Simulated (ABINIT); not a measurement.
Planning a run of ABINIT 10.8.3 on RbBr (Pm-3m). The input:

```
acell 3*1.0 Angstrom
rprim 
  4.126077300000 0.000000000000 0.000000000000
  0.000000000000 4.126077300000 0.000000000000
  0.000000000000 0.000000000000 4.126077300000
ntypat 2
znucl 37 35
natom 2
typat 1 2
xred 
  0.000000000000 0.000000000000 0.000000000000
  0.500000000000 0.500000000000 0.500000000000
pp_dirpath "pseudos"
pseudos "Rb.upf, Br.upf"
ecut 18
ngkpt 4 4 4
nshiftk 1
shiftk 0 0 0
kptopt 1
chksymbreak 0
istwfk *1
occopt 1
irdwfk 1
optdriver 4
nband 74
gwcalctyp 0
ecutsigx 18
symsigma 1
nkptgw 2
kptgw 
  0.5000000000 0.5000000000 0.0000000000
  0.0000000000 0.0000000000 0.0000000000
bdgw 
  6 10
  6 11
ecuteps 6.5
irdscr 1
ppmodel 1
indata_prefix "in"
outdata_prefix "out"
tmpdata_prefix "tmp"
```

```sh
OMP_NUM_THREADS=1 mpirun -n 4 abinit run.abi > log
```

Question: How long will it take on 4 MPI ranks of Arm Neoverse V2, shared host, and how much memory?

It took 19 s; on shared hardware allow 9.3 s to 37 s. Peak host memory was 0.85 GiB.

[Paths, hosts, dates, memory and timing lines, banners, echoed tables and standing remarks are left out of the program output.]

[Logs are printed without paths, hosts, clocks, repeated set-up lines and the standing remarks that a program may print on its own settings, such as how far it seeks lower states.]

[Runs of the session that timed out or met a known fault of the program may be left out.]

[Hosts, paths, dates, database ids (printed as entryN), source tags and the programs' standing remarks are cut or masked in the printed files.]

[G0W0 gaps are taken among the corrected bands and points alone; a level outside them can change the order at an edge.]

[Where the unnamed code stands beside ABINIT at settings called matched, ABINIT's density can come from a denser mesh and the files from another edition; pairs whose starting gaps differed by over 0.03 eV were left out, so agreement reads better than it is.]
